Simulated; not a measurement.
# GaSb: what the settings do to the optical spectrum, part 2 of 2

How far do the settings move the optical read-outs of GaSb? The cell comes from an older database entry, whose edges can differ from later determinations, mostly by under a per cent.

DFT, PBE, plane-wave PAW, default files, scalar-relativistic, independent-particle optical response without local fields.

So far. Step 4 (Functional LDA): The conductivity's main peak above 1 eV goes from 3.61 to 3.53 eV, the Drude plasma energy along the first axis goes from 0.203 to 0.279 eV and the centre of weight of the strongest loss peak goes from 14.2 to 14.1 eV, in 36 % of the base run's time.

The database entry behind the starting cell differs from later determinations by our own check (about 0.4 % long), so it need not match the best structure at ambient conditions.

### Step 6. Spin-orbit coupling (continued)

Level of this step: DFT, PBE, plane-wave PAW, default files, with spin-orbit coupling, independent-particle optical response without local fields.

The Im ε has structure finer than the step of the table below, so its rows give means over 0.5 eV, whole bins alone (the curve runs from 0.3 to 20 eV). Peaks (eV: height): base run 1.65: 22.4, 3.60: 36.4; spin-orbit coupling 1.85: 18.4, 3.60: 34.5.

The runs together. Table of Im ε by photon energy; means over each step:

```tsv
photon energy (eV)	base run	spin-orbit coupling
1.0	3.50	4.34
1.5	14.6	14.7
2.0	17.0	16.6
2.5	13.0	13.7
3.0	17.8	17.3
3.5	28.7	28.1
4.0	15.8	15.9
4.5	11.1	11.4
5.0	10.1	9.27
5.5	5.87	6.10
6.0	4.03	4.13
6.5	2.88	2.93
7.0	2.23	2.28
7.5	2.30	2.30
8.0	1.91	1.91
8.5	1.45	1.44
9.0	1.14	1.15
9.5	1.01	1.02
10.0	0.746	0.767
10.5	0.630	0.638
11.0	0.566	0.573
11.5	0.531	0.539
12.0	0.443	0.446
12.5	0.356	0.354
13.0	0.259	0.264
13.5	0.278	0.281
14.0	0.248	0.253
14.5	0.208	0.211
15.0	0.176	0.178
15.5	0.164	0.166
16.0	0.144	0.150
16.5	0.166	0.167
17.0	0.162	0.157
17.5	0.147	0.157
18.0	0.179	0.184
18.5	0.203	0.193
19.0	0.165	0.176
19.5	0.171	0.169
```

The conductivity's main peak above 1 eV hardly moves (3.605 to 3.603 eV), the Drude plasma energy along the first axis goes from 0.203 to 0.271 eV and the centre of weight of the strongest loss peak stays at 14.2 eV, at 2.6 times the base run's time.

### Step 7. Norm-conserving files

Against step 2, at the same geometry, the potentials and the cutoff change.

Another family of potentials for the same physics.

This step: DFT, PBE, plane waves, norm-conserving files, scalar-relativistic, independent-particle optical response without local fields.

input.yaml

```yaml
crystal:
  lattice:
    - [0.0, 3.059, 3.059]
    - [3.059, 0.0, 3.059]
    - [3.059, 3.059, 0.0]
  atoms:
    - { symbol: Sb, position: [0.75, 0.75, 0.75] }
    - { symbol: Ga, position: [0.0, 0.0, 0.0] }
kpoints:
  mp_grid: { grid: [8, 8, 8] }
scf:
  occupations: { method: fermi_dirac, width: 0.05 }
hamiltonian:
  xc: pbe
  pseudopotentials: { kind: nc }
output:
  optics:
    e_range: [0, 20]
    de: 0.05
    sigma: 0.1
    drude_damping: 0.05
    nscf_kmesh: { grid: [12, 12, 12] }
    bands: { spectra_wanted_up_to: 20 }
```

The cutoff isn't typed and follows the default for these files.

Run with:

```console
$ dft run input.yaml --threads 4 --pin off --max-ram 8192MiB --backend cpu --events-out ev --progress --plain --runs-dir out
```

Numbers of over 12 decimals in the logs are rounded to 6 here.

The program printed:

```text
[...]
Crystal: 2 atoms, lattice volume = 57.249 Å³
Basis set: ecut = 1088.45545 eV, 4645 PW (Γ)
Bands: 18, of which v1, the nominal top of the filled ones, is band 14 counted from 1 (13 counted from 0)
[...]
k-points: 29 of 512 (time reversal used)
[...]
SCF 1 converged in 8 iterations: F = -4661.686901 eV  dr2 = 2.57e-9
[...]
SCF converged after 8 iterations
Free energy (F): -4661.686901 eV
[...]
Fermi energy:    8.307015 eV
[...]
(head of the table of spectra)
# intraband_term = drude
# n_periodic_directions = 3
[...]
# eps1_interband_at_0_completed(xx yy zz) = 20.378301 20.378301 20.378301
# k_sum = mesh_cells
# eps2_relative_error = 0.0009
# drude_weight_relative_error = 0.0090
# eps1_interband_at_0_relative_error = 0.0049
# f_sum_interband_n_eff(xx yy zz) = 16.751135 16.751135 16.751135
# f_sum_interband_n_eff_momentum_only(xx yy zz) = 17.361485 17.361485 17.361485
# fermi_ev = 8.439187
# fermi_mp_grid = 12 12 12
# fermi_mp_shift = 0 0 0
# occupation_method = fermi_dirac
# smearing_width_ev = 5e-2
# drude_damping_ev = 5e-2
[...]
# drude_plasma_energy_ev(xx yy zz) = 0.203092 0.203092 0.203092
# f_sum_intraband_n_eff(xx yy zz) = 0.001713 0.001713 0.001713
# f_sum_n_eff(xx yy zz) = 16.752848 16.752848 16.752848 of n_electrons = 28.000000
```

It took 2 min on 4 threads of Arm Neoverse V1, shared host; peak memory 2 GiB.

Numbers from this step:

| Item | Value |
| --- | --- |
| main peak of the optical conductivity above 1 eV, first axis | 3.605 eV |
| centre of weight of the strongest loss peak in the window | 13.87 eV |
| Drude plasma energy, first axis | 0.2031 eV |
| bands summed | 46 |
| spectra valid up to | 31.32 eV |
| program's estimate of the k-sum error in Im epsilon | 0.09 % |
| electrons in the f-sum | 16.75 |

The Im ε has structure finer than the step of the table below, so its rows give means over 0.5 eV, whole bins alone (the curve runs from 0.3 to 20 eV). Peaks (eV: height): base run 1.65: 22.4, 3.60: 36.4; norm-conserving files 1.65: 22.4, 3.60: 36.4.

The runs together. Im ε against photon energy; means over each step:

```tsv
photon energy (eV)	base run	norm-conserving files
1.0	3.50	3.50
1.5	14.6	14.7
2.0	17.0	17.0
2.5	13.0	13.0
3.0	17.8	17.8
3.5	28.7	28.7
4.0	15.8	15.8
4.5	11.1	11.1
5.0	10.1	10.1
5.5	5.87	5.87
6.0	4.03	4.03
6.5	2.88	2.88
7.0	2.23	2.22
7.5	2.30	2.29
8.0	1.91	1.91
8.5	1.45	1.44
9.0	1.14	1.14
9.5	1.01	1.00
10.0	0.746	0.745
10.5	0.630	0.628
11.0	0.566	0.564
11.5	0.531	0.529
12.0	0.443	0.441
12.5	0.356	0.354
13.0	0.259	0.257
13.5	0.278	0.275
14.0	0.248	0.246
14.5	0.208	0.205
15.0	0.176	0.173
15.5	0.164	0.161
16.0	0.144	0.148
16.5	0.166	0.191
17.0	0.162	0.196
17.5	0.147	0.173
18.0	0.179	0.230
18.5	0.203	0.287
19.0	0.165	0.231
19.5	0.171	0.238
```

The conductivity's main peak above 1 eV stays at 3.61 eV, the Drude plasma energy along the first axis stays at 0.203 eV and the centre of weight of the strongest loss peak goes from 14.2 to 13.9 eV, at about the same cost.

### Step 8. Cost and result

Times are for 4 threads of Arm Neoverse V1, shared host. The series side by side:

```tsv
no.	run	centre of weight of the strongest loss peak in the window (eV)	time	memory (GiB)
1	spectrum	14.17	2.2 min	1.2
2	functional r2SCAN	14.71	29 s	1.0
3	functional LDA	14.11	48 s	1.2
4	functional PBEsol	14.13	2.3 min	1.2
5	spin-orbit coupling	14.16	5.7 min	2.1
6	norm-conserving files	13.87	2 min	2
```

### Step 9. Summary of results

| Property | Result |
| --- | --- |
| main peak of the optical conductivity above 1 eV, first axis | 3.61 eV |
| Drude plasma energy, first axis | 0.203 eV |
| centre of weight of the strongest loss peak in the window, first axis | 14.2 eV |

In words: The Drude plasma energy along the first axis moves most in “functional LDA” (+38 %), “spin-orbit coupling” (+33 %) and “functional PBEsol” (+12 %). It changes by under 1 % in “norm-conserving files”. Along x the bare Drude plasma energy is 0.2 eV; Re ε first rises through zero at 14.05 eV, higher, since interband strength adds to the carriers'. In the base run ε includes the program's bounded estimate of what the bands above those summed add. The carriers' damping of 0.05 eV is typed, not computed; at 0.8 eV the carriers give 0 % of Im ε along the first axis; the rest comes from the sum over bands, which at low energy also holds close bands and the noise of the mesh. Spin-orbit coupling is left out of the base run although heavy atoms are present. The gap is so small that the smearing puts carriers across it; at a true gap they would be absent, and excitons are missing too. The Fermi-Dirac width of 0.05 eV acts as an electron temperature of 580 K in the carriers' term.

[Logs are printed without paths, hosts, clocks, repeated set-up lines and the standing remarks that a program may print on its own settings, such as how far it seeks lower states.]

[Hosts, paths, dates, database ids (printed as entryN), source tags and the programs' standing remarks are cut or masked in the printed files.]
